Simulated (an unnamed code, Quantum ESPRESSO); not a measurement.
# Quantum ESPRESSO and the unnamed code on the carriers of SrCl2, part 2 of 4

How far can the band-edge numbers of SrCl2 be trusted? Compute them twice, with different programs.

Quantum ESPRESSO 7.5 and the unnamed code; DFT LDA, scalar-relativistic, plane waves, GBRV ultrasoft pseudopotentials (the session's first sound run).

So far. Step 2 (Ground state, Quantum ESPRESSO): At this level the gap is 5.10 eV on the k-mesh of the self-consistent run, which can miss the band edges.

## (3) Bands over the whole zone, Quantum ESPRESSO

Transport needs the bands over the whole zone. They are solved at fixed density on 14×14×14 points, with empty bands.

nscf.in reads:

```
 &control
  verbosity = 'high'
    calculation='nscf',
    prefix='x',
    outdir='./tmp',
    pseudo_dir='./pseudo',
 /
 &system
  nbnd = 21
    ibrav=0,
    nat=3,
    ntyp=2,
    ecutwfc=40.0,
    ecutrho=240.0,
    occupations='fixed',
 /
 &electrons
  diago_full_acc = .true.
  diago_thr_init = 1.0d-9
    conv_thr=1.0d-12,
    mixing_beta=0.7,
    electron_maxstep=100,
 /
ATOMIC_SPECIES
 Sr     87.6200  Sr.upf
 Cl     35.4500  Cl.upf
CELL_PARAMETERS angstrom
     0.000000000    3.399473375    3.399473375
     3.399473375    0.000000000    3.399473375
     3.399473375    3.399473375    0.000000000
ATOMIC_POSITIONS crystal
 Sr     0.000000000   0.000000000   0.000000000
 Cl     0.250000000   0.250000000   0.250000000
 Cl     0.750000000   0.750000000   0.750000000
K_POINTS automatic
 14 14 14 0 0 0
```

On the command line:

```
$ OMP_NUM_THREADS=1 mpirun -n 4 pw.x -nk 4 -in nscf.in > nscf.out
```

Log:

```text
[banner, memory and clock lines left out]
Program PWSCF v.7.5

     Atomic positions and unit cell read from directory:
     ./tmp/x.save/

     Message from routine setup:
     using ibrav=0 with symmetry is DISCOURAGED, use correct ibrav instead

     G-vector sticks info

     bravais-lattice index     =            0
     lattice parameter (alat)  =       9.0850  a.u.
     unit-cell volume          =     530.2266 (a.u.)^3
     number of atoms/cell      =            3
     number of atomic types    =            2
     number of electrons       =        24.00
     number of Kohn-Sham states=           21
     kinetic-energy cutoff     =      40.0000  Ry
     charge density cutoff     =     240.0000  Ry
     Exchange-correlation=  SLA  PZ   NOGX NOGC
                           (   1   1   0   0   0   0   0)

     celldm(1)=   9.085012  celldm(2)=   0.000000  celldm(3)=   0.000000
     celldm(4)=   0.000000  celldm(5)=   0.000000  celldm(6)=   0.000000

     crystal axes: (cart. coord. in units of alat)
               a(1) = (   0.000000   0.707107   0.707107 )
               a(2) = (   0.707107   0.000000   0.707107 )
               a(3) = (   0.707107   0.707107   0.000000 )

     reciprocal axes: (cart. coord. in units 2 pi/alat)
               b(1) = ( -0.707107  0.707107  0.707107 )
               b(2) = (  0.707107 -0.707107  0.707107 )
               b(3) = (  0.707107  0.707107 -0.707107 )

     PseudoPot. # 1 for Sr read from file:
     ./pseudo/Sr.upf
     Pseudo is Ultrasoft + core correction, Zval = 10.0
     Using radial grid of  883 points,  6 beta functions with:
                l(1) =   0
                l(2) =   0
                l(3) =   1
                l(4) =   1
                l(5) =   2
                l(6) =   2
     Q(r) pseudized with  6 coefficients,  rinner =    1.400   1.400   1.400
                                                       1.400   1.400

     PseudoPot. # 2 for Cl read from file:
     ./pseudo/Cl.upf
     Pseudo is Ultrasoft + core correction, Zval =  7.0
     Using radial grid of  909 points,  6 beta functions with:
                l(1) =   0
                l(2) =   0
                l(3) =   1
                l(4) =   1
                l(5) =   2
                l(6) =   2
     Q(r) pseudized with  8 coefficients,  rinner =    1.300   1.300   1.300
                                                       1.300   1.300

     atomic species   valence    mass     pseudopotential
     Sr               10.00    87.62000     Sr( 1.00)
     Cl                7.00    35.45000     Cl( 1.00)

     48 Sym. Ops., with inversion, found

   Cartesian axes

     site n.     atom                  positions (alat units)
         1        Sr     tau(   1) = (   0.0000000   0.0000000   0.0000000  )
         2        Cl     tau(   2) = (   0.3535534   0.3535534   0.3535534  )
         3        Cl     tau(   3) = (   1.0606602   1.0606602   1.0606602  )

   Crystallographic axes

     site n.     atom                  positions (cryst. coord.)
         1        Sr     tau(   1) = (  0.0000000  0.0000000  0.0000000  )
         2        Cl     tau(   2) = (  0.2500000  0.2500000  0.2500000  )
         3        Cl     tau(   3) = (  0.7500000  0.7500000  0.7500000  )

     number of k points=   104
                       cart. coord. in units 2pi/alat
        k(    1) = (   0.0000000   0.0000000   0.0000000), wk =   0.0007289
        k(    2) = (   0.0505076   0.0505076  -0.0505076), wk =   0.0058309
        k(    3) = (   0.1010153   0.1010153  -0.1010153), wk =   0.0058309
        k(    4) = (   0.1515229   0.1515229  -0.1515229), wk =   0.0058309
        k(    5) = (   0.2020305   0.2020305  -0.2020305), wk =   0.0058309
        k(    6) = (   0.2525381   0.2525381  -0.2525381), wk =   0.0058309
        [...]

                       cryst. coord.
        k(    1) = (   0.0000000   0.0000000   0.0000000), wk =   0.0007289
        k(    2) = (   0.0000000   0.0000000   0.0714286), wk =   0.0058309
        k(    3) = (   0.0000000   0.0000000   0.1428571), wk =   0.0058309
        k(    4) = (  -0.0000000  -0.0000000   0.2142857), wk =   0.0058309
        k(    5) = (   0.0000000   0.0000000   0.2857143), wk =   0.0058309
        k(    6) = (   0.0000000   0.0000000   0.3571429), wk =   0.0058309
        [...]

     Dense  grid:    33319 G-vectors     FFT dimensions: (  45,  45,  45)

     Smooth grid:    18149 G-vectors     FFT dimensions: (  40,  40,  40)

     Check: negative core charge=   -0.000003

     The potential is recalculated from file :
     ./tmp/x.save/charge-density

     negative rho (up, down):  9.375E-02 0.000E+00
     Starting wfcs are   21 randomized atomic wfcs

     Band Structure Calculation
     Davidson diagonalization with overlap

     Computing kpt #:     1  of    26 on this pool

     Computing kpt #:     2  of    26 on this pool

     Computing kpt #:     3  of    26 on this pool

     Computing kpt #:     4  of    26 on this pool

     Computing kpt #:     5  of    26 on this pool

     Computing kpt #:     6  of    26 on this pool

     Computing kpt #:     7  of    26 on this pool

     Computing kpt #:     8  of    26 on this pool

     Computing kpt #:     9  of    26 on this pool

     Computing kpt #:    10  of    26 on this pool

     Computing kpt #:    11  of    26 on this pool

     Computing kpt #:    12  of    26 on this pool

     Computing kpt #:    13  of    26 on this pool

     Computing kpt #:    14  of    26 on this pool

     Computing kpt #:    15  of    26 on this pool

     Computing kpt #:    16  of    26 on this pool

     Computing kpt #:    17  of    26 on this pool

     Computing kpt #:    18  of    26 on this pool

     Computing kpt #:    19  of    26 on this pool

     Computing kpt #:    20  of    26 on this pool

     Computing kpt #:    21  of    26 on this pool

     Computing kpt #:    22  of    26 on this pool

     Computing kpt #:    23  of    26 on this pool

     Computing kpt #:    24  of    26 on this pool

     Computing kpt #:    25  of    26 on this pool

     Computing kpt #:    26  of    26 on this pool

     ethr =  1.00E-09,  avg # of iterations = 38.0

     End of band structure calculation

          k = 0.0000 0.0000 0.0000 (  2229 PWs)   bands (ev):

   -28.7995 -10.8704 -10.8704 -10.8704  -9.8140  -8.7629   1.2240   1.2240
     1.2240   3.3165   3.3165   3.3165   8.8671   9.4710   9.4710  12.4495
    12.4495  12.4495  13.3798  13.3798  13.3798

          k = 0.0505 0.0505-0.0505 (  2241 PWs)   bands (ev):

   -28.7993 -10.9111 -10.8715 -10.8715  -9.7577  -8.7781   1.2463   1.2463
     1.2698   3.2390   3.2810   3.2810   9.0007   9.5247   9.5247  12.1445
    12.4392  12.4392  13.4279  13.4279  13.5832

          k = 0.1010 0.1010-0.1010 (  2247 PWs)   bands (ev):

   -28.7985 -11.0072 -10.8746 -10.8746  -9.6207  -8.8166   1.3110   1.3110
     1.3973   3.0349   3.1819   3.1819   9.3573   9.6684   9.6684  11.6739
    12.4101  12.4101  13.5815  13.5815  13.7658

          k = 0.1515 0.1515-0.1515 (  2253 PWs)   bands (ev):

   -28.7974 -11.1172 -10.8790 -10.8790  -9.4649  -8.8560   1.4121   1.4121
     1.5784   2.7664   3.0381   3.0381   9.8087   9.8551   9.8551  11.3876
    12.3784  12.3784  13.6681  13.8531  13.8531

     [... levels at further points cut ...]
          k =-0.7071 0.3030-0.0000 (  2256 PWs)   bands (ev):

   -28.7921 -11.2721 -11.1577 -10.9244  -8.9430  -8.8471   0.8243   1.1881
     2.1384   2.4940   3.3105   3.5803   9.5439  10.6011  10.8317  10.9694
    11.9268  13.3841  14.3303  14.3462  14.8850

     highest occupied, lowest unoccupied level (ev):     3.6928    8.7934

     XML data file, pseudopotentials, collected wavefunctions
```

Numbers from this step:

| Quantity | Value |
| --- | --- |
| gap on the band mesh | 5.101 eV |

## (4) Effective masses, Quantum ESPRESSO

The curvature is taken from levels at small steps around each extremum, in 13 directions and at two step lengths.

bands.in, as its differences from nscf.in of step 3:

```diff
@@ -2,3 +2,3 @@
   verbosity = 'high'
-    calculation='nscf',
+    calculation='bands',
     prefix='x',
@@ -34,3 +34,12 @@
  Cl     0.750000000   0.750000000   0.750000000
-K_POINTS automatic
- 14 14 14 0 0 0
+K_POINTS crystal
+ 159
+   0.000000000 -0.500000000 -0.500000000 1
+   0.000000000 -0.478358280 -0.478358280 1
+   0.021641720 -0.500000000 -0.478358280 1
+   0.021641720 -0.478358280 -0.500000000 1
+   0.015303007 -0.484696993 -0.469393987 1
+  -0.015303007 -0.484696993 -0.500000000 1
+   0.015303007 -0.469393987 -0.484696993 1
+  -0.015303007 -0.500000000 -0.484696993 1
+      [... 151 more points cut here ...]
```

On the command line:

```
$ OMP_NUM_THREADS=1 mpirun -n 4 pw.x -nk 4 -in bands.in > bands.out
```

Log:

```text
[banner, memory and clock lines left out]
Program PWSCF v.7.5

     Atomic positions and unit cell read from directory:
     ./tmp/x.save/

     Message from routine setup:
     using ibrav=0 with symmetry is DISCOURAGED, use correct ibrav instead

     G-vector sticks info

     bravais-lattice index     =            0
     lattice parameter (alat)  =       9.0850  a.u.
     unit-cell volume          =     530.2266 (a.u.)^3
     number of atoms/cell      =            3
     number of atomic types    =            2
     number of electrons       =        24.00
     number of Kohn-Sham states=           21
     kinetic-energy cutoff     =      40.0000  Ry
     charge density cutoff     =     240.0000  Ry
     Exchange-correlation=  SLA  PZ   NOGX NOGC
                           (   1   1   0   0   0   0   0)

     celldm(1)=   9.085012  celldm(2)=   0.000000  celldm(3)=   0.000000
     celldm(4)=   0.000000  celldm(5)=   0.000000  celldm(6)=   0.000000

     crystal axes: (cart. coord. in units of alat)
               a(1) = (   0.000000   0.707107   0.707107 )
               a(2) = (   0.707107   0.000000   0.707107 )
               a(3) = (   0.707107   0.707107   0.000000 )

     reciprocal axes: (cart. coord. in units 2 pi/alat)
               b(1) = ( -0.707107  0.707107  0.707107 )
               b(2) = (  0.707107 -0.707107  0.707107 )
               b(3) = (  0.707107  0.707107 -0.707107 )

     PseudoPot. # 1 for Sr read from file:
     ./pseudo/Sr.upf
     Pseudo is Ultrasoft + core correction, Zval = 10.0
     Using radial grid of  883 points,  6 beta functions with:
                l(1) =   0
                l(2) =   0
                l(3) =   1
                l(4) =   1
                l(5) =   2
                l(6) =   2
     Q(r) pseudized with  6 coefficients,  rinner =    1.400   1.400   1.400
                                                       1.400   1.400

     PseudoPot. # 2 for Cl read from file:
     ./pseudo/Cl.upf
     Pseudo is Ultrasoft + core correction, Zval =  7.0
     Using radial grid of  909 points,  6 beta functions with:
                l(1) =   0
                l(2) =   0
                l(3) =   1
                l(4) =   1
                l(5) =   2
                l(6) =   2
     Q(r) pseudized with  8 coefficients,  rinner =    1.300   1.300   1.300
                                                       1.300   1.300

     atomic species   valence    mass     pseudopotential
     Sr               10.00    87.62000     Sr( 1.00)
     Cl                7.00    35.45000     Cl( 1.00)

     48 Sym. Ops., with inversion, found

   Cartesian axes

     site n.     atom                  positions (alat units)
         1        Sr     tau(   1) = (   0.0000000   0.0000000   0.0000000  )
         2        Cl     tau(   2) = (   0.3535534   0.3535534   0.3535534  )
         3        Cl     tau(   3) = (   1.0606602   1.0606602   1.0606602  )

   Crystallographic axes

     site n.     atom                  positions (cryst. coord.)
         1        Sr     tau(   1) = (  0.0000000  0.0000000  0.0000000  )
         2        Cl     tau(   2) = (  0.2500000  0.2500000  0.2500000  )
         3        Cl     tau(   3) = (  0.7500000  0.7500000  0.7500000  )

     number of k points=   159
                       cart. coord. in units 2pi/alat
        k(    1) = (  -0.7071068   0.0000000   0.0000000), wk =   0.0125786
        k(    2) = (  -0.6765008  -0.0000000   0.0000000), wk =   0.0125786
        k(    3) = (  -0.7071068   0.0306060   0.0000000), wk =   0.0125786
        k(    4) = (  -0.7071068   0.0000000   0.0306060), wk =   0.0125786
        k(    5) = (  -0.6854651   0.0216417   0.0000000), wk =   0.0125786
        k(    6) = (  -0.6854651  -0.0216417   0.0000000), wk =   0.0125786
        [...]

                       cryst. coord.
        k(    1) = (   0.0000000  -0.5000000  -0.5000000), wk =   0.0125786
        k(    2) = (   0.0000000  -0.4783583  -0.4783583), wk =   0.0125786
        k(    3) = (   0.0216417  -0.5000000  -0.4783583), wk =   0.0125786
        k(    4) = (   0.0216417  -0.4783583  -0.5000000), wk =   0.0125786
        k(    5) = (   0.0153030  -0.4846970  -0.4693940), wk =   0.0125786
        k(    6) = (  -0.0153030  -0.4846970  -0.5000000), wk =   0.0125786
        [...]

     Dense  grid:    33319 G-vectors     FFT dimensions: (  45,  45,  45)

     Smooth grid:    18149 G-vectors     FFT dimensions: (  40,  40,  40)

     Check: negative core charge=   -0.000003

     The potential is recalculated from file :
     ./tmp/x.save/charge-density

     negative rho (up, down):  9.375E-02 0.000E+00
     Starting wfcs are   21 randomized atomic wfcs

     Band Structure Calculation
     Davidson diagonalization with overlap

     Computing kpt #:     1  of    40 on this pool

     Computing kpt #:     2  of    40 on this pool

     Computing kpt #:     3  of    40 on this pool

     Computing kpt #:     4  of    40 on this pool

     Computing kpt #:     5  of    40 on this pool

     Computing kpt #:     6  of    40 on this pool

     Computing kpt #:     7  of    40 on this pool

     Computing kpt #:     8  of    40 on this pool

     Computing kpt #:     9  of    40 on this pool

     Computing kpt #:    10  of    40 on this pool

     Computing kpt #:    11  of    40 on this pool

     Computing kpt #:    12  of    40 on this pool

     Computing kpt #:    13  of    40 on this pool

     Computing kpt #:    14  of    40 on this pool

     Computing kpt #:    15  of    40 on this pool

     Computing kpt #:    16  of    40 on this pool

[...]
Computing kpt #:    33  of    40 on this pool

     Computing kpt #:    34  of    40 on this pool

     Computing kpt #:    35  of    40 on this pool

     Computing kpt #:    36  of    40 on this pool

     Computing kpt #:    37  of    40 on this pool

     Computing kpt #:    38  of    40 on this pool

     Computing kpt #:    39  of    40 on this pool

     Computing kpt #:    40  of    40 on this pool

     ethr =  1.00E-09,  avg # of iterations = 35.1

     End of band structure calculation

          k =-0.7071 0.0000 0.0000 (  2272 PWs)   bands (ev):

   -28.7921 -11.4498 -10.9236 -10.9236  -9.1454  -8.7024   0.5086   1.5865
     1.5865   3.2162   3.2162   3.6928   8.7934  10.7221  11.2622  11.7724
    11.7724  12.3199  13.5187  13.8964  15.2619

          k =-0.6765-0.0000 0.0000 (  2272 PWs)   bands (ev):

   -28.7922 -11.4481 -10.9234 -10.9234  -9.1438  -8.7069   0.5186   1.5841
     1.5841   3.2179   3.2179   3.6769   8.8001  10.7420  11.2432  11.7699
    11.7699  12.2815  13.5456  13.9023  15.2884

          k =-0.7071 0.0306 0.0000 (  2272 PWs)   bands (ev):

   -28.7921 -11.4478 -10.9267 -10.9236  -9.1426  -8.7040   0.5126   1.5809
     1.5926   3.2066   3.2176   3.6910   8.8037  10.7227  11.2556  11.7319
    11.7752  12.3753  13.5338  13.8761  15.2021

          k =-0.7071 0.0000 0.0306 (  2272 PWs)   bands (ev):

   -28.7921 -11.4478 -10.9267 -10.9236  -9.1426  -8.7040   0.5126   1.5809
     1.5926   3.2066   3.2176   3.6910   8.8037  10.7227  11.2556  11.7319
    11.7752  12.3753  13.5338  13.8761  15.2021

     [... levels at further points cut ...]
          k =-0.6718-0.0353-0.0353 (  2266 PWs)   bands (ev):

   -28.7922 -11.4423 -10.9320 -10.9229  -9.1360  -8.7125   0.5323   1.5784
     1.5898   3.2019   3.2130   3.6669   8.8293  10.7500  11.2202  11.6725
    11.7741  12.4076  13.5936  13.8541  15.1538

     XML data file, pseudopotentials, collected wavefunctions
```

Numbers from this step:

```
gap                             : 5.101 eV
least direct gap at the extrema : 5.101 eV
```

Principal masses from central differences at 0.008 and 0.03 1/Å; none where several bands meet, where no mass tensor could be fitted or where the gap at the point is too small for a parabola; 0.04 and 0.08 1/Å away from Γ, extrapolated to zero step, since the plane-wave count jumps with k. Band extrema:

```
      band  point  k1   k2   k3  valleys in the zone  degeneracy  E - E_VBM (eV)  direct gap there (eV)  m1 (m_e)  m2 (m_e)  m3 (m_e)  DOS mass of one valley (m_e)  conductivity mass (m_e)  non-parabolicity (1/eV)
conduction      X   0  0.5  0.5                    3           1           5.101                  5.101     0.593     0.593     0.913                         0.685                    0.672                        -
conduction      Γ   0    0    0                    1           1           5.174                  5.551     0.363     0.363     0.363                         0.363                    0.363                        -
   valence      X   0  0.5  0.5                    3           1               0                  5.101     0.382      3.46      3.46                          1.66                    0.938                        -
```

Cartesian directions of the cell. Directional masses, by row:

```
      band  point  branch from the edge  offset from the edge (eV)  m along 100 (m_e)  m along 010 (m_e)  m along 001 (m_e)  m along 110 (m_e)  m along 101 (m_e)  m along 011 (m_e)  m along 111 (m_e)
conduction      X                     1                          0              0.913              0.593              0.593              0.719              0.719              0.593              0.672
conduction      Γ                     1                          0              0.363              0.363              0.363              0.363              0.363              0.363              0.362
   valence      X                     1                          0              0.382               3.46               3.46              0.687              0.687               3.46              0.938
```

The refined gap is 5.101 eV, within a few meV of the value on the ground-state mesh.

(Part 2 of 4 ends here.)

[Launcher and loader lines and one remark on files are left out of these logs.]

[Logs are printed without paths, hosts, clocks, repeated set-up lines and the standing remarks that a program may print on its own settings, such as how far it seeks lower states.]

[Hosts, paths, dates, database ids (printed as entryN), source tags and the programs' standing remarks are cut or masked in the printed files.]
